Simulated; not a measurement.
# MgF2 (P4_2/mnm):Ba_Mg, thermodynamic levels from a 72-atom cell

Charge states of Ba_Mg in MgF2 (P4_2/mnm), set against the band edges. Model: a cell of 72 host atoms with 1 Mg taken out and 1 Ba put in.

Main program and level: unnamed code; place-levels on PBEsol runs: charge-transition levels and formation energies with image-charge correction and potential alignment at the atomic sites; PAW set soft_1.

## 1. The starting structure

The cell holds 72 atoms: 23 Mg, 48 F and 1 Ba. Cell: a = 9.279 Å, b = 9.279 Å, c = 9.191 Å, α = 90.0°, β = 90.0°, γ = 90.0°. It derives from MgF2 (space group P4_2/mnm). Nearest the centre at fractional (0.500, 0.500, 0.667): Ba68 at 0.00 Å, F15 at 1.99 Å, F71 at 1.99 Å, F28 at 2.00 Å, F54 at 2.00 Å, F34 at 2.00 Å, F48 at 2.00 Å, Mg62 at 3.06 Å.

The host's dielectric constants go in as inputs: (2.03, 2.03, 2.06) for the electrons alone, (5.73, 5.73, 4.84) with the ions, from a response run on this crystal (DFPT, PBEsol) at that run's own cell.

The cell's shortest repeat is 9.2 Å.

## 2. The runs of each charge state

A transition level is the Fermi level at which two charge states cost the same, so each charge needs its own total energy, at its own relaxed structure.

Each atom starts 0.05 Å or so off its site in a random direction: a symmetric start keeps its symmetry, and would miss off-centre moves and Jahn–Teller distortions. Forces are taken at one point at (¼, ¼, ¼). The cell holds 1 electron more than the neutral one, with a uniform background that keeps it neutral on the whole. The electron count is odd, so at least one spin is unpaired; this run locks the moment at 1 μB.

The sampling was tested on the host first: at the k-points planned (1x1x1 shifted 0.25 0.25 0.25) its energy lies 0.000 eV an atom from the dense-mesh value, under the bound of 0.02 eV set for this test; that bounds the host's error, not the defect's.

One of the inputs; charge, spin and start change from state to state.

qm1_M1.relax/input.yaml reads:

```yaml
crystal:
  lattice:
    - [9.27873723, 0.0, 0.0]
    - [0.0, 9.27873723, 0.0]
    - [0.0, 0.0, 9.19092355]
  atoms:
    - { symbol: Mg, position: [0.25, 0.25, 0.16666667] }
    - { symbol: Mg, position: [0.0, 0.0, 0.0] }
[... 4 atom lines left out ...]
    - { symbol: Mg, position: [0.25, 0.25, 0.5] }
[... 5 atom lines left out ...]
    - { symbol: Mg, position: [0.25, 0.25, 0.83333333] }
[... 1 atom line left out ...]
    - { symbol: F, position: [0.34826869, 0.34826869, 0.66666667] }
[... 9 atom lines left out ...]
    - { symbol: Mg, position: [0.25, 0.75, 0.5] }
[... 2 atom lines left out ...]
    - { symbol: F, position: [0.40173131, 0.59826869, 0.5] }
[... 4 atom lines left out ...]
    - { symbol: F, position: [0.34826869, 0.84826869, 0.66666667] }
    - { symbol: F, position: [0.40173131, 0.59826869, 0.83333333] }
    - { symbol: F, position: [0.15173131, 0.65173131, 0.66666667] }
[... 7 atom lines left out ...]
    - { symbol: Mg, position: [0.75, 0.25, 0.5] }
[... 4 atom lines left out ...]
    - { symbol: F, position: [0.59826869, 0.40173131, 0.5] }
    - { symbol: Mg, position: [0.75, 0.25, 0.83333333] }
[... 1 atom line left out ...]
    - { symbol: F, position: [0.84826869, 0.34826869, 0.66666667] }
[... 1 atom line left out ...]
    - { symbol: F, position: [0.65173131, 0.15173131, 0.66666667] }
    - { symbol: F, position: [0.59826869, 0.40173131, 0.83333333] }
[... 1 atom line left out ...]
    - { symbol: Mg, position: [0.5, 0.5, 0.0] }
[... 4 atom lines left out ...]
    - { symbol: Mg, position: [0.75, 0.75, 0.5] }
    - { symbol: Mg, position: [0.5, 0.5, 0.33333333] }
[... 4 atom lines left out ...]
    - { symbol: Mg, position: [0.75, 0.75, 0.83333333] }
    - { symbol: Ba, position: [0.5, 0.5, 0.66666667] }
[... 2 atom lines left out ...]
    - { symbol: F, position: [0.65173131, 0.65173131, 0.66666667] }
    - { symbol: F, position: [0.59826869, 0.90173131, 0.83333333] }
  host:
    repeats: [2, 2, 3]
    atoms:
      - { symbol: Mg, position: [0.5, 0.5, 0.5] }
      - { symbol: Mg, position: [0.0, 0.0, 0.0] }
      - { symbol: F, position: [0.69653738, 0.69653738, 0.0] }
      - { symbol: F, position: [0.80346262, 0.19653738, 0.5] }
      - { symbol: F, position: [0.30346262, 0.30346262, 0.0] }
      - { symbol: F, position: [0.19653738, 0.80346262, 0.5] }
total_charge: -1
basis:
  ecutwfc: 420
  xc_grid: 2
hamiltonian:
  xc: pbesol
  pseudopotentials: { kind: paw, paw: { folder: soft_1 }, xc_functional: pbe }
kpoints:
  mp_grid: { grid: [1, 1, 1], shift: [0.25, 0.25, 0.25] }
magnetization:
  spin_polarized: true
  initial_magnetization: 1
  spin_locking: { lock_magnetization: hard }
scf:
  occupations: { method: fixed }
  max_iter: 100
output:
  forces: true
  charged_corrections:
    epsilon: [2.03, 2.03, 2.06]
    static_epsilon: [5.73, 5.73, 4.84]
    defect_position: [0.5, 0.5, 0.666667]
relax:
  f_tol: 0.02
  max_steps: 80
  random_displacement: { amplitude: 0.05, seed: 8820 }
checkpoint:
  write: "../qm1_M1.relax.run"
  compress: false
  write_wavefunctions: true
  write_every: 100000
```

Started as:

```sh
dft run input.yaml --threads 4 --pin off --max-ram 7536MiB --backend cpu --events-out ev --progress --plain --runs-dir out
```

The relaxed structure is kept and the sampling changed to a 2×2×2 shifted mesh.

The run of this state that the levels use, under PBEsol:

qm1_M1.point/input.yaml reads:

```yaml
crystal:
  checkpoint: "../qm1_M1.relax.run"
  host: checkpoint
total_charge: -1
basis:
  ecutwfc: 420
  xc_grid: 2
hamiltonian:
  xc: pbesol
  pseudopotentials: { kind: paw, paw: { folder: soft_1 }, xc_functional: pbe }
kpoints:
  mp_grid: { grid: [2, 2, 2], shift: [0.5, 0.5, 0.5] }
magnetization:
  spin_polarized: true
  initial_magnetization: 1
  spin_locking: { lock_magnetization: hard }
scf:
  occupations: { method: fermi_dirac, width: 0.01 }
  max_iter: 100
output:
  forces: true
  eigenvalues: true
  charged_corrections:
    epsilon: [2.03, 2.03, 2.06]
    static_epsilon: [5.73, 5.73, 4.84]
    defect_position: [0.5, 0.5, 0.666667]
  eigenstates: { localisation: true }
  populations: true
  efg: {}
  band_densities: [{ bands: [v1, v1] }, { bands: [c1, c1] }]
  write_density: true
  write_potential: true
  volumetric_format: npy
  elf: true
checkpoint:
  read: "../qm1_M1.relax.run"
  write: "../qm1_M1.point.run"
  compress: false
  write_wavefunctions: false
  write_every: 100000
```

Relaxations under PBEsol at one point at (¼, ¼, ¼); times on 4 threads of Arm Neoverse V2, shared host:

| charge | moment (μB) | occupations | outcome | steps | largest displacement against the far atoms (Å) | time |
| --- | --- | --- | --- | --- | --- | --- |
| −1 | 1 | fixed | converged | 7 | 0.60 | 2.3 min |
| 0 | 0 | fixed | converged | 7 | 0.60 | 71 s |
| +1 | 1 | fixed | not converged | 3 | - | 4.6 min |
| +1 | 1 | fermi-dirac | converged | 17 | 0.61 | 11 min |

Single points under PBEsol at a 2×2×2 shifted mesh; times on 4 threads of Arm Neoverse V2, shared host:

```csv
charge,moment (μB),occupations,outcome,time
−1,1,fermi-dirac,converged,2.6 min
0,0,fermi-dirac,converged,66 s
+1,1,fermi-dirac,converged,5 min
```

Distances (Å) from Ba68 to the nearest atoms after relaxation with PBEsol:

```csv
charge,moment (μB),1.,2.,3.,4.,5.,6.
−1,1,F 2.37,F 2.37,F 2.37,F 2.37,F 2.51,F 2.51
0,0,F 2.37,F 2.37,F 2.37,F 2.37,F 2.51,F 2.51
+1,1,F 2.36,F 2.36,F 2.37,F 2.37,F 2.50,F 2.50
```

## 3. Levels against the band edges, PBEsol

A charged cell interacts with its images and the background, and its potential has another zero than the host's. place-levels removes the first by a point-charge model, screened by the static dielectric constant since the ions have relaxed around the charge, and the second by comparing potentials at atoms far from the defect.

The host is a run of the defect-free crystal in the same cutoffs, grids and k-points, so that basis and sampling errors cancel in part in the differences. Its band edges come from a run of the primitive cell that searches the zone for them. The host is run in a cell of 18 atoms on a matching mesh. Chemical potentials are energies per atom of Mg (hcp) and Ba (bcc), run with the same functional and cutoff.

levels.point.yaml reads:

```yaml
host:
  run: host.point.run
  levels_from: { run: edges.point.run }
states: [qm1_M1.point.run, q0.point.run, qp1_M1.point.run]
geometry_from:
  qm1_M1.point.run: qm1_M1.relax.run
  q0.point.run: q0.relax.run
  qp1_M1.point.run: qp1_M1.relax_smeared.run
  host.point.run: host.relax.run
chemical_potentials:
  Mg:
    energy: -1912.054729
    dataset: "<sha256 of the dataset>"
  Ba:
    energy: -5862.758863
    dataset: "<sha256 of the dataset>"
epsilon: [2.03, 2.03, 2.06]
static_epsilon: [5.73, 5.73, 4.84]
vertical:
  - { from: qm1_M1.point.run, to: qm1_M1.point_neutral.run }
  - { from: qp1_M1.point.run, to: qp1_M1.point_neutral.run }
```

Started as:

```sh
dft place-levels levels.point.yaml -- --threads 4 --pin off --max-ram 7536MiB
```

Numbers of over 12 decimals in the logs are rounded to 6 here.

Output:

```text
[... repeated set-up lines and file paths are left out, and long positions are rounded to six places ...]
(+1/0) 0.000 eV above the valence edge (-0.228 eV without the band-filling correction), 6.887 eV under the conduction edge
(0/-1) 6.937 eV above the valence edge (+7.780 eV without the band-filling correction), in the conduction band
formation energy of charge +1: +1.432 eV with the Fermi level at the valence edge
formation energy of charge 0: +1.432 eV with the Fermi level at the valence edge
formation energy of charge -1: +8.368 eV with the Fermi level at the valence edge
vertical -1 to 0: no energy, since no alignment is typed
  the change from vertical[0].from (qm1_M1.point.run) to vertical[0].to (qm1_M1.point_neutral.run): by its potential at epsilon [2.03, 2.03, 2.06] it stands at 0.038 0.957 0.666, with an rms radius of about 5.9 Å (3.5 3.5 3.2 Å across the planes of the cell's [...]
vertical +1 to 0: no energy, since no alignment is typed
  the change from vertical[1].from (qp1_M1.point.run) to vertical[1].to (qp1_M1.point_neutral.run): by its potential at epsilon [2.03, 2.03, 2.06] it stands at 0.588 0.413 0.166, with an rms radius of about 4.7 Å (2.2 2.2 3.5 Å across the planes of the cell's [...]
  edges by pbesol of host.levels_from (edges.point.run), its mesh sampled to repeats of 27.57 Å (the valence edge +0.099 eV and the conduction edge -0.585 eV from those of the host's own run), gap 6.887 eV; the host is sampled to repeats of 26.12 Å
  the defect's cells are sampled to repeats of 26.12 Å, like sampling
  charge +1: -88382.0215 eV with its correction of +0.630 eV, at epsilon [5.73, 5.73, 4.84], aligned at sites: +0.2235 eV, mean over 37 atomic sites at or beyond 4.60 Å from the defect at [0.5000, 0.5000, 0.6667], with +0.000000 for the charge's moments and [...]
  states[2] (qp1_M1.point.run): levels filled in part (TS 0.011 eV): its energy is of no whole electron's
  charge 0: +0.000 eV for its dipole among its images, +0.000 omitted
  charge -1: -88370.0600 eV with its correction of -0.120 eV, at epsilon [5.73, 5.73, 4.84], aligned at sites: +0.5267 eV, mean over 37 atomic sites at or beyond 4.60 Å from the defect at [0.5000, 0.5000, 0.6667], with +0.000000 for the charge's moments and [...]
  of states[2] (qp1_M1.point.run): it parts from the run at its places by a charge that spreads by about 3.5 Å along one vector (1.6 Å or more is wide), by its potential at epsilon [2.03, 2.03, 2.06], taken for that of held ions (one typed too small widens [...]
  of states[1] (q0.point.run): its alignment with the host at atomic sites is doubtful: the mean over the far sites moves by +0.0794 eV from their farther parts to their nearer, more than 0.05 eV. [...]
  of states[0] (qm1_M1.point.run): it parts from the run at its places by a charge that spreads by about 3.5 Å along one vector (1.6 Å or more is wide), by its potential at epsilon [2.03, 2.03, 2.06], taken for that of held ions (one typed too small widens [...]
  of vertical[0].from (qm1_M1.point.run): its displacements don't fall off away from the defect: farther atoms stand 0.041 Å off the host's places. [...]
  of vertical[0].to (qm1_M1.point_neutral.run): its displacements don't fall off away from the defect: farther atoms stand 0.041 Å off the host's places. [...]
  vertical[1].from (qp1_M1.point.run): levels filled in part (TS 0.011 eV): its energy is of no whole electron's
  of vertical[1].from (qp1_M1.point.run): its displacements don't fall off away from the defect: farther atoms stand 0.042 Å off the host's places. [...]
  of vertical[1].to (qp1_M1.point_neutral.run): its displacements don't fall off away from the defect: farther atoms stand 0.042 Å off the host's places. [...]
```

Elapsed: 0.3 s, on 4 threads of Arm Neoverse V2, shared host.

Levels between the charges placed, in eV above the valence top:

|  | gap (eV) | (+1/0) | (0/−1) |
| --- | --- | --- | --- |
| PBEsol | 6.89 | 0.00 | 6.94 |

Corrections by state:

```
charge  moment (μB)  image terms and alignment (eV)  band filling (eV)                               ε used  over the lowest of its charge, as the program ranks them, band filling apart (eV)
    +1          1.0                           0.630             -0.228  principal values (4.84, 5.73, 5.73)                                                                              0.000
     0          0.0                           0.000                  -                                    -                                                                              0.000
    −1          1.0                          -0.120             -0.843  principal values (4.84, 5.73, 5.73)                                                                              0.000
```

The charged structures listed were also run neutral, and place-levels reads from each pair, by the potential or the spins, how wide the charge is by which they differ; that can be the carrier of either run.

| charge | rms radius (Å) | spread where it is widest against the cell (Å) | wide from (Å) | reading |
| --- | --- | --- | --- | --- |
| +1 | 4.7 | 3.53 | 1.59 | wide |
| −1 | 5.9 | 3.54 | 1.61 | wide |

The neutral runs of these pairs need not share the spin of the lowest neutral state, and very wide values only mean spread over the cell.

From the program's caveats on the states, each cut to its opening words:

- charge +1 (1 μB), −1 (1 μB): it parts from the run at its places by a charge that spreads by about 3.5 Å along one vector (1.6 Å or more is wide), by its potential at epsilon [2.03, 2.03, [...]
- charge +1 (1 μB): a band-filling correction moves a carrier to the host's band edge, which changes its energy by -0.228 eV
- charge +1 (1 μB): its displacements don't fall off away from the defect: farther atoms stand 0.042 Å off the host's places
- charge 0: its alignment with the host at atomic sites is doubtful: the mean over the far sites moves by +0.0794 eV from their farther parts to their nearer, more than [...]
- charge 0: its displacements don't fall off away from the defect: farther atoms stand 0.039 Å off the host's places
- charge −1 (1 μB): a band-filling correction moves a carrier to the host's band edge, which changes its energy by -0.843 eV
- charge −1 (1 μB): its displacements don't fall off away from the defect: farther atoms stand 0.041 Å off the host's places
- charge −1 (1 μB): flagged: stability check not made

The host's formation energy from the elements is -3.531 eV per atom; it sets how far the chemical potentials can move.

Formation energies (eV), F-rich (Δμ(F) = 0.00 eV, Δμ(Mg) = -10.59 eV, Δμ(Ba) = 0.00 eV):

```csv
charge,Fermi level at the valence top,at the conduction bottom
+1,-9.16,-2.27
0,-9.16,-9.16
−1,-2.22,-9.11
```

Formation energies (eV), Mg-rich (Δμ(Mg) = 0.00 eV, Δμ(F) = -5.30 eV, Δμ(Ba) = 0.00 eV):

```csv
charge,Fermi level at the valence top,at the conduction bottom
+1,1.43,8.32
0,1.43,1.43
−1,8.37,1.48
```

## 4. What came out

```json
{"gap of the host": "6.89 eV (PBEsol)", "level (plus 1/0)": "0.00 eV above the valence top (-0.23 eV above the valence top without the band-filling term)", "level (0/minus 1)": "6.94 eV above the valence top, past the conduction bottom (7.78 eV above the valence top without the band-filling term)", "lowest of the charges placed, just above the valence top (0.02 eV)": "0", "lowest of the charges placed, just below the conduction bottom (0.02 eV)": "0", "lowest formation energy at mid-gap of the charges run, F-rich": "-9.16 eV", "lowest formation energy at mid-gap of the charges run, Mg-rich": "1.43 eV"}
```

Of the charges placed (−1, 0 and +1), 0 is the lowest from 0.02 eV above the valence top to 0.02 eV below the conduction bottom, a gap of 6.89 eV. States placed: +1 at 1 μB; 0 at 0 μB; −1 at 1 μB. Other spin states or structures, where not listed, weren't placed. The program finds carriers beyond a band edge of the host and adds a band-filling term at charge −1 (-0.84 eV) and +1 (-0.23 eV); steps to such a charge show no bound level, and a defect level inside a band would be read the same way. Ba is taken at its element; compounds, which aren't counted here, bound the chemical potentials and would shift these formation energies. The lowest formation energy (F-rich) is negative across the gap, so the defect would form by itself: these chemical potentials lie beyond what competing compounds allow, or the host is unstable against it. The program doubts the alignment of potentials for at least one state, a sign that the cell is small. Keep in mind: PBEsol makes the gap too small and tends to spread out bound carriers; where a gas molecule sets a chemical potential or the host's formation energy, its binding is uncorrected; spin–orbit coupling, which can matter with heavy atoms, is left out.

[Logs are printed without paths, hosts, clocks, repeated set-up lines and the standing remarks that a program may print on its own settings, such as how far it seeks lower states.]

[Hosts, paths, dates, database ids (printed as entryN), source tags and the programs' standing remarks are cut or masked in the printed files.]

[Where a table of states has a column of steps, it counts the stored structures, which are thinned; the runs took as many ionic steps or more.]

[A defect's name tells the site on which it was built; relaxed atoms can leave that site.]

[For some hosts the program warned that the k-mesh of the response run may be too coarse for force constants and the static dielectric constant; such warnings are not shown here.]
